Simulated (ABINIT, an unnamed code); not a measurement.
# Excitons of RbH (Fm-3m): kernels and approximations, part 3 of 3

Aim: the absorption spectrum of RbH (Fm-3m) with electron-hole interaction, and what each part of the kernel does.

ABINIT 10.8.3.22 (patched build) and the unnamed code; LDA and many-body steps on it, plane waves. Known limits of the many-body steps: not at the basis limit; no spin-orbit coupling; bindings not settled in the k mesh.

So far. Step 9 (Dielectric constant by perturbation theory): The field response gives a mean ε∞ of 3.00, which the model screening below takes as its input. Step 11 (Empty states on the mesh, 6×6×6 mesh, 19 bands): On this mesh the gap is 2.593 eV.

The database entry behind the starting cell differs from later determinations by our own check (0.1 to 0.3 % short, probably kX units), so it need not match the best structure at ambient conditions.

## (12) Denser, shifted k mesh (6×6×6)

This step: Bethe-Salpeter equation on LDA with a scissors shift, plane waves, norm-conserving pseudopotentials.

run.abi reads:

```
acell 3*1.0 Angstrom
rprim 
  0.000000000000 3.018500000000 3.018500000000
  3.018500000000 0.000000000000 3.018500000000
  3.018500000000 3.018500000000 0.000000000000
ntypat 2
znucl 37 1
natom 2
typat 1 2
xred 
  0.000000000000 0.000000000000 0.000000000000
  0.500000000000 0.500000000000 0.500000000000
pp_dirpath "pseudos"
pseudos "Rb.upf, H.upf"
ecut 31
ngkpt 6 6 6
nshiftk 1
shiftk 0.11 0.21 0.31
kptopt 3
chksymbreak 0
istwfk *1
occopt 1
irdwfk 1
optdriver 99
bs_calctype 1
mbpt_sciss 2.432 eV
bs_loband 4
nband 9
bs_exchange_term 1
bs_coulomb_term 21
bs_coupling 0
bs_algorithm 2
bs_freq_mesh 0 11 0.1 eV
zcut 0.15 eV
ecuteps 3
ecutwfn 15.5
inclvkb 2
mdf_epsinf 3
irdden 1
bs_haydock_niter 300
bs_haydock_tol -0.02 0
indata_prefix "in"
outdata_prefix "out"
tmpdata_prefix "tmp"
```

Command:

```bash
$ abinit run.abi > log
```

Numbers of over 12 decimals in the logs are rounded to 6 here.

The log of the run:

```text
.Version 10.8.3.22 of ABINIT. v10.8.2 released Aug 2026.

 Symmetries : space group Fm -3 m (#225); Bravais cF (face-center cubic)
[... echo of the input left out ...]
== DATASET  1 ==================================================================
-   mpi_nproc: 1, omp_nthreads: -1 (-1 if OMP is not activated)

--- !DatasetInfo
iteration_state: {dtset: 1, }
dimensions: {natom: 2, nkpt: 216, mband: 9, nsppol: 1, nspinor: 1, nspden: 1, mpw: 1096, }
cutoff_energies: {ecut:  15.5, pawecutdg:  -1.0, }
[...]
0.1000   2.7092   0.0027   2.1415   0.0006   2.4619   0.0014
   0.2000   2.7119   0.0055   2.1421   0.0013   2.4634   0.0029
[...]
0.8000   2.7691   0.0242   2.1551   0.0053   2.4927   0.0121
   0.9000   2.7863   0.0281   2.1589   0.0060   2.5013   0.0138

== END DATASET(S) ==============================================================
================================================================================

 -outvars: echo values of variables after computation  --------
           etotal      0.0000000000E+00
            nband           9
             nkpt         216
          spgroup         225
 [... the other variables as echoed above ...]

 Calculation completed.
```

Numbers from this step:

| Quantity | Value |
| --- | --- |
| direct gap of the transition levels | 5.025 eV |
| transitions in the window | 1728 |
| Coulomb term of one mesh cell | 0.5983 eV |

The ε₂ has structure finer than the step of the table below, so its rows give means over 0.25 eV, whole bins alone (the curve runs from 0 to 10.9 eV). Peaks (eV: height): BSE 4.400: 5.33, 4.800: 5.21, 8.200: 2.88; no electron-hole interaction 6.400: 2.70, 7.800: 3.02, 9.200: 2.84, 10.800: 1.20; Kohn-Sham, no shift 3.600: 2.68, 5.400: 2.97, 6.800: 2.88, 8.400: 1.18.

Mean over the three Cartesian directions of q; broadening 0.15 eV; transition window only. Limits: finite bands, cutoff and mesh; no spin-orbit coupling; exciton not shown settled in the k mesh. ε₂ against photon energy; means over each step:

```
photon energy (eV)      BSE  no electron-hole interaction  Kohn-Sham, no shift
              0.25   0.0036                        0.0016              0.00691
              0.50  0.00732                       0.00326               0.0142
              0.75   0.0113                       0.00495               0.0225
              1.00   0.0156                       0.00675               0.0324
              1.25   0.0205                       0.00868               0.0452
              1.50   0.0261                        0.0108               0.0630
              1.75   0.0329                        0.0131               0.0907
              2.00   0.0413                        0.0158                0.143
              2.25   0.0519                        0.0188                0.281
              2.50   0.0661                        0.0224                0.780
              2.75   0.0858                        0.0268                0.982
              3.00    0.115                        0.0321                 1.36
              3.25    0.161                        0.0390                 2.13
              3.50    0.245                        0.0480                 2.54
              3.75    0.426                        0.0605                 2.60
              4.00     1.00                        0.0793                 2.55
              4.25     3.34                         0.110                 2.43
              4.50     4.18                         0.175                 2.36
              4.75     4.44                         0.374                 2.02
              5.00     3.82                         0.937                 2.07
              5.25     2.89                         0.984                 2.74
              5.50     2.49                          1.60                 2.46
              5.75     2.15                          2.28                 1.50
              6.00     2.04                          2.61                 1.12
              6.25     1.84                          2.60                 1.05
              6.50     1.50                          2.49                 1.72
              6.75     1.27                          2.45                 2.62
              7.00     1.25                          2.27                 2.24
              7.25     1.18                          1.96                 1.53
              7.50     1.06                          2.24                 1.03
              7.75     1.25                          2.84                0.899
              8.00     1.82                          2.16                0.841
              8.25     2.48                          1.36                 1.09
              8.50     1.39                          1.07                 1.03
              8.75    0.719                          1.15                0.681
              9.00    0.528                          2.00                0.427
              9.25    0.427                          2.67                0.277
              9.50    0.440                          2.03                0.208
              9.75    0.511                          1.36                0.131
             10.00    0.629                         0.973               0.0788
             10.25    0.498                         0.870               0.0549
             10.50    0.312                         0.886               0.0451
             10.75    0.215                          1.13               0.0398
```

## (13) Empty states on the mesh, 6×6×6 mesh, 19 bands

This step: DFT, LDA, plane waves, norm-conserving pseudopotentials.

run.abi: that of step 12 with these lines changed.

```diff
@@ -20,23 +20,10 @@
 chksymbreak 0
+iscf -2
+irdden 1
 istwfk *1
-occopt 1
-irdwfk 1
-optdriver 99
-bs_calctype 1
-mbpt_sciss 2.432 eV
-bs_loband 4
-nband 9
-bs_exchange_term 1
-bs_coulomb_term 21
-bs_coupling 0
-bs_algorithm 2
-bs_freq_mesh 0 11 0.1 eV
-zcut 0.15 eV
-ecuteps 3
-ecutwfn 15.5
-inclvkb 2
-mdf_epsinf 3
-irdden 1
-bs_haydock_niter 300
-bs_haydock_tol -0.02 0
+nband 19
+nbdbuf 4
+tolwfr 1e-09
+nstep 60
+prtvol 0
 indata_prefix "in"
```

Command:

```bash
$ abinit run.abi > log
```

The log of the run:

```text
.Version 10.8.3.22 of ABINIT. v10.8.2 released Aug 2026.

 Symmetries : space group Fm -3 m (#225); Bravais cF (face-center cubic)
[... echo of the input left out ...]
== DATASET  1 ==================================================================
-   mpi_nproc: 1, omp_nthreads: -1 (-1 if OMP is not activated)

--- !DatasetInfo
iteration_state: {dtset: 1, }
dimensions: {natom: 2, nkpt: 216, mband: 19, nsppol: 1, nspinor: 1, nspden: 1, mpw: 3080, }
cutoff_energies: {ecut:  31.0, pawecutdg:  -1.0, }
[...]
-0.98066   -0.38885   -0.38858   -0.38853   -0.09267    0.21750    0.21937    0.22272
   0.22307    0.28637    0.29042    0.36967    0.39566    0.39756    0.40281    0.67638
   0.68073    0.68904    0.73617
 prteigrs : prtvol=0 or 1, do not print more k-points.

== END DATASET(S) ==============================================================
================================================================================

 -outvars: echo values of variables after computation  --------
            nband          19
             nkpt         216
          spgroup         225
 [... the other variables as echoed above ...]

 Calculation completed.
```

This step gave:

```yaml
gap: 2.593 eV
k_of_the_valence_top: -0.4817, 0.035, 0.0517
k_of_the_conduction_bottom: -0.4817, 0.035, 0.0517
least_direct_gap: 2.593 eV
k_points_computed: 216
lowest_point_of_the_top_converged_band_above_the_valence_top: 11.53 eV
```

On this mesh the gap is 2.593 eV.

## (14) Denser, shifted k mesh (6×6×6)

This step: Bethe-Salpeter equation on LDA with a scissors shift, plane waves, norm-conserving pseudopotentials.

run.abi: that of step 13 with these lines changed.

```diff
@@ -20,10 +20,23 @@
 chksymbreak 0
-iscf -2
+istwfk *1
+occopt 1
+irdwfk 1
+optdriver 99
+bs_calctype 1
+mbpt_sciss 2.432 eV
+bs_loband 4
+nband 9
+bs_exchange_term 1
+bs_coulomb_term 21
+bs_coupling 0
+bs_algorithm 2
+bs_freq_mesh 0 11 0.1 eV
+zcut 0.15 eV
+ecuteps 3
+ecutwfn 15.5
+inclvkb 2
+mdf_epsinf 3
 irdden 1
-istwfk *1
-nband 19
-nbdbuf 4
-tolwfr 1e-09
-nstep 60
-prtvol 0
+bs_haydock_niter 300
+bs_haydock_tol -0.02 0
 indata_prefix "in"
```

Command:

```bash
$ abinit run.abi > log
```

The log of the run:

```text
.Version 10.8.3.22 of ABINIT. v10.8.2 released Aug 2026.

 Symmetries : space group Fm -3 m (#225); Bravais cF (face-center cubic)
[... echo of the input left out ...]
== DATASET  1 ==================================================================
-   mpi_nproc: 1, omp_nthreads: -1 (-1 if OMP is not activated)

--- !DatasetInfo
iteration_state: {dtset: 1, }
dimensions: {natom: 2, nkpt: 216, mband: 9, nsppol: 1, nspinor: 1, nspden: 1, mpw: 1096, }
cutoff_energies: {ecut:  15.5, pawecutdg:  -1.0, }
[...]
0.1000   2.7092   0.0027   2.1415   0.0006   2.4619   0.0014
   0.2000   2.7119   0.0055   2.1421   0.0013   2.4634   0.0029
[...]
0.8000   2.7691   0.0242   2.1551   0.0053   2.4927   0.0121
   0.9000   2.7863   0.0281   2.1589   0.0060   2.5013   0.0138

== END DATASET(S) ==============================================================
================================================================================

 -outvars: echo values of variables after computation  --------
           etotal      0.0000000000E+00
            nband           9
             nkpt         216
          spgroup         225
 [... the other variables as echoed above ...]

 Calculation completed.
```

This step gave:

| Item | Value |
| --- | --- |
| direct gap of the transition levels | 5.025 eV |
| transitions in the window | 1728 |
| Coulomb term of one mesh cell | 0.5983 eV |

## (15) Window without empty bands

run.abi: that of step 14 with these lines changed.

```diff
@@ -15,6 +15,6 @@
 ecut 31
-ngkpt 6 6 6
+ngkpt 4 4 4
 nshiftk 1
-shiftk 0.11 0.21 0.31
-kptopt 3
+shiftk 0 0 0
+kptopt 1
 chksymbreak 0
@@ -27,16 +27,13 @@
 bs_loband 4
-nband 9
+nband 5
 bs_exchange_term 1
-bs_coulomb_term 21
+bs_coulomb_term 11
 bs_coupling 0
-bs_algorithm 2
-bs_freq_mesh 0 11 0.1 eV
+bs_algorithm 1
+bs_freq_mesh 0 8 0.05 eV
 zcut 0.15 eV
-ecuteps 3
+ecuteps 3.6
 ecutwfn 15.5
 inclvkb 2
-mdf_epsinf 3
-irdden 1
-bs_haydock_niter 300
-bs_haydock_tol -0.02 0
+irdscr 1
 indata_prefix "in"
```

Command:

```bash
$ abinit run.abi > log
```

The log of the run:

```text
.Version 10.8.3.22 of ABINIT. v10.8.2 released Aug 2026.

 Symmetries : space group Fm -3 m (#225); Bravais cF (face-center cubic)
================================================================================
 Values of the parameters that define the memory need of the present run
     intxc =       0    ionmov =       0      iscf =       7    lmnmax =       6
     lnmax =       6     mgfft =      30  mpssoang =       3    mqgrid =    3001
     natom =       2  nloc_mem =       1    nspden =       1   nspinor =       1
    nsppol =       1      nsym =      48    n1xccc =    2501    ntypat =       2
    occopt =       1   xclevel =       1
-    mband =           5        mffmem =           1         mkmem =           8
       mpw =        1106          nfft =       27000          nkpt =           8
================================================================================
  Rough estimation (10% accuracy) of disk space for files :
================================================================================

--------------------------------------------------------------------------------
------------- Echo of variables that govern the present computation ------------
--------------------------------------------------------------------------------
 -outvars: echo values of preprocessed input variables --------
            acell      1.8897261259E+00  1.8897261259E+00  1.8897261259E+00 Bohr

     bs_algorithm           1
     bs_freq_mesh      0.00000000E+00  2.93994577E-01  1.83746611E-03 Hartree
        bs_loband           4
      chksymbreak           0
             ecut      1.55000000E+01 Hartree
          ecuteps      3.60000000E+00 Hartree
          ecutwfn      1.55000000E+01 Hartree
-          fftalg         112
           irdscr           1
[...]
--- Pseudopotential description ------------------------------------------------
- Rb Generated using ONCVPSP code by D. R. Hamann
- 37.00000   9.00000  180309                  znucl, zion, pspdat
12 -1012 2 -1 2226                            pspcod,pspxc,lmax,lloc,mmax
     nproj     2     2     2
  pspatm : epsatm=   34.43095479
         --- l  ekb(1:nproj) -->
[...]
2    1.152608   -1.054299
 pspatm: atomic psp has been read  and splines computed

- H Generated using ONCVPSP code by D. R. Hamann
-  1.00000   1.00000  180309                  znucl, zion, pspdat
12 -1012 1 -1 1180                            pspcod,pspxc,lmax,lloc,mmax
     nproj     2     1     0
  pspatm : epsatm=    0.35439867
         --- l  ekb(1:nproj) -->
             0   -1.665338   -0.519510
             1   -0.275071
 pspatm: atomic psp has been read  and splines computed

   3.47853535E+02                                ecore*ucvol(ha*bohr**3)
--------------------------------------------------------------------------------

 ==== K-mesh for the wavefunctions ====
 Number of points in the irreducible wedge :     8
 Reduced coordinates and weights :

     1)     0.00000000E+00  0.00000000E+00  0.00000000E+00       0.01563
     2)     2.50000000E-01  0.00000000E+00  0.00000000E+00       0.12500
     3)     5.00000000E-01  0.00000000E+00  0.00000000E+00       0.06250
[...]
Together with 48 symmetry operations and time-reversal symmetry
 yields    64 points in the full Brillouin Zone.

 ==== Q-mesh for the screening function ====
 Number of points in the irreducible wedge :     8
 Reduced coordinates and weights :

[...]
7)     5.00000000E-01  5.00000000E-01  0.00000000E+00       0.04688
     8)    -2.50000000E-01  5.00000000E-01  2.50000000E-01       0.09375

 Together with 48 symmetry operations and time-reversal symmetry
 yields    64 points in the full Brillouin Zone.

--- !ERROR
message: |
    BSp%nbnds cannot be smaller than homo
    while BSp%nbnds = 5 and Dtset%nelect =    10.00

--- from the log ---
BSp%nbnds cannot be smaller than homo
    while BSp%nbnds = 5 and Dtset%nelect =    10.00
```

The run stopped with an error.

The program's words: BSp%nbnds cannot be smaller than homo while BSp%nbnds = 5 and Dtset%nelect =    10.00

The fault put into this input: window without empty bands.

## (16) The runs together

```csv
run,mesh,transitions,broadening (eV),direct gap (eV),lowest state (eV),binding (eV),mesh cell's term (eV),tallest peak (eV),height
excitons,4×4×4,512,0.15,4.968,4.020,0.948,0.927,5.30,5.32
triplet (no exchange term),4×4×4,256,0.15,4.968,3.978,0.990,0.927,-,-
beyond Tamm-Dancoff,4×4×4,256,0.15,4.968,4.020,0.948,0.927,5.35,4.93
RPA with local fields (no direct term),4×4×4,512,0.15,4.968,-,-,-,6.60,6.52
model screening,4×4×4,512,0.15,4.968,-,-,0.897,5.40,5.58
"denser, shifted k mesh (6×6×6)",6×6×6,1728,0.15,5.025,-,-,0.598,4.40,5.33
"denser, shifted k mesh (6×6×6)",6×6×6,1728,0.15,5.025,-,-,0.598,4.40,5.33
```

## (17) Outcome

| Property | Result |
| --- | --- |
| excitons | lowest state 4.020 eV (not settled in the k mesh) |
| triplet (no exchange term) | lowest state 3.978 eV (not settled in the k mesh) |
| beyond Tamm-Dancoff | lowest state 4.020 eV (not settled in the k mesh) |
| RPA with local fields (no direct term) | tallest peak 6.6 eV |
| model screening | tallest peak 5.4 eV |
| denser, shifted k mesh (6×6×6) | tallest peak 4.4 eV |
| denser, shifted k mesh (6×6×6) | tallest peak 4.4 eV |

In words: On the 4×4×4 mesh the lowest exciton lies at 4.020 eV, 0.948 eV below the direct gap; one cell of the mesh carries a screened Coulomb term of 0.93 eV, so this binding is not shown settled. Triplet (no exchange term), against «excitons (4×4×4)»: the lowest state moves by −0.042 eV (keys changed: nband, bs_exchange_term and bs_freq_mesh). Triplets are dark. Beyond Tamm-Dancoff, against «excitons (4×4×4)»: the lowest state stays within 0.01 eV (keys changed: nband, bs_coupling and bs_freq_mesh). RPA with local fields (no direct term), against «excitons (4×4×4)»: the tallest peak goes from 5.30 eV to 6.60 eV (keys changed: bs_coulomb_term, bs_algorithm, bs_haydock_niter and bs_haydock_tol). Model screening, against «excitons (4×4×4)»: the tallest peak goes from 5.30 eV to 5.40 eV (keys changed: bs_coulomb_term, bs_algorithm, irdscr, mdf_epsinf, irdden, bs_haydock_niter and bs_haydock_tol). Denser, shifted k mesh (6×6×6), against «model screening (4×4×4)»: the tallest peak goes from 5.40 eV to 4.40 eV (keys changed: ngkpt, shiftk, kptopt and ecuteps). Denser, shifted k mesh (6×6×6), against «denser, shifted k mesh (6×6×6)»: the tallest peak stays. For «beyond Tamm-Dancoff» the program prints the energy to 0.01 eV alone, so further digits and smaller shifts mean nothing. A rigid shift treats all transitions alike. In the G0W0 table the openings from the upper filled bands to the empty bands at the same k run from +2.43 to +3.71 eV (median +3.62), where the shift is +2.43 eV, so peaks stand off by such differences. Lines within a few meV of each other can be one level split by numerical noise, or distinct levels. Screening is static and electronic alone, and only transitions inside the band window count. The many-body steps are scalar-relativistic: spin-orbit coupling is not in them.

[Paths, hosts, dates, memory and timing lines, banners, echoed tables and standing remarks are left out of the program output.]

[Logs are printed without paths, hosts, clocks, repeated set-up lines and the standing remarks that a program may print on its own settings, such as how far it seeks lower states.]

[Runs of the session that timed out or met a known fault of the program may be left out.]

[Hosts, paths, dates, database ids (printed as entryN), source tags and the programs' standing remarks are cut or masked in the printed files.]

[G0W0 gaps are taken among the corrected bands and points alone; a level outside them can change the order at an edge.]

[Where the unnamed code stands beside ABINIT at settings called matched, ABINIT's density can come from a denser mesh and the files from another edition; pairs whose starting gaps differed by over 0.03 eV were left out, so agreement reads better than it is.]
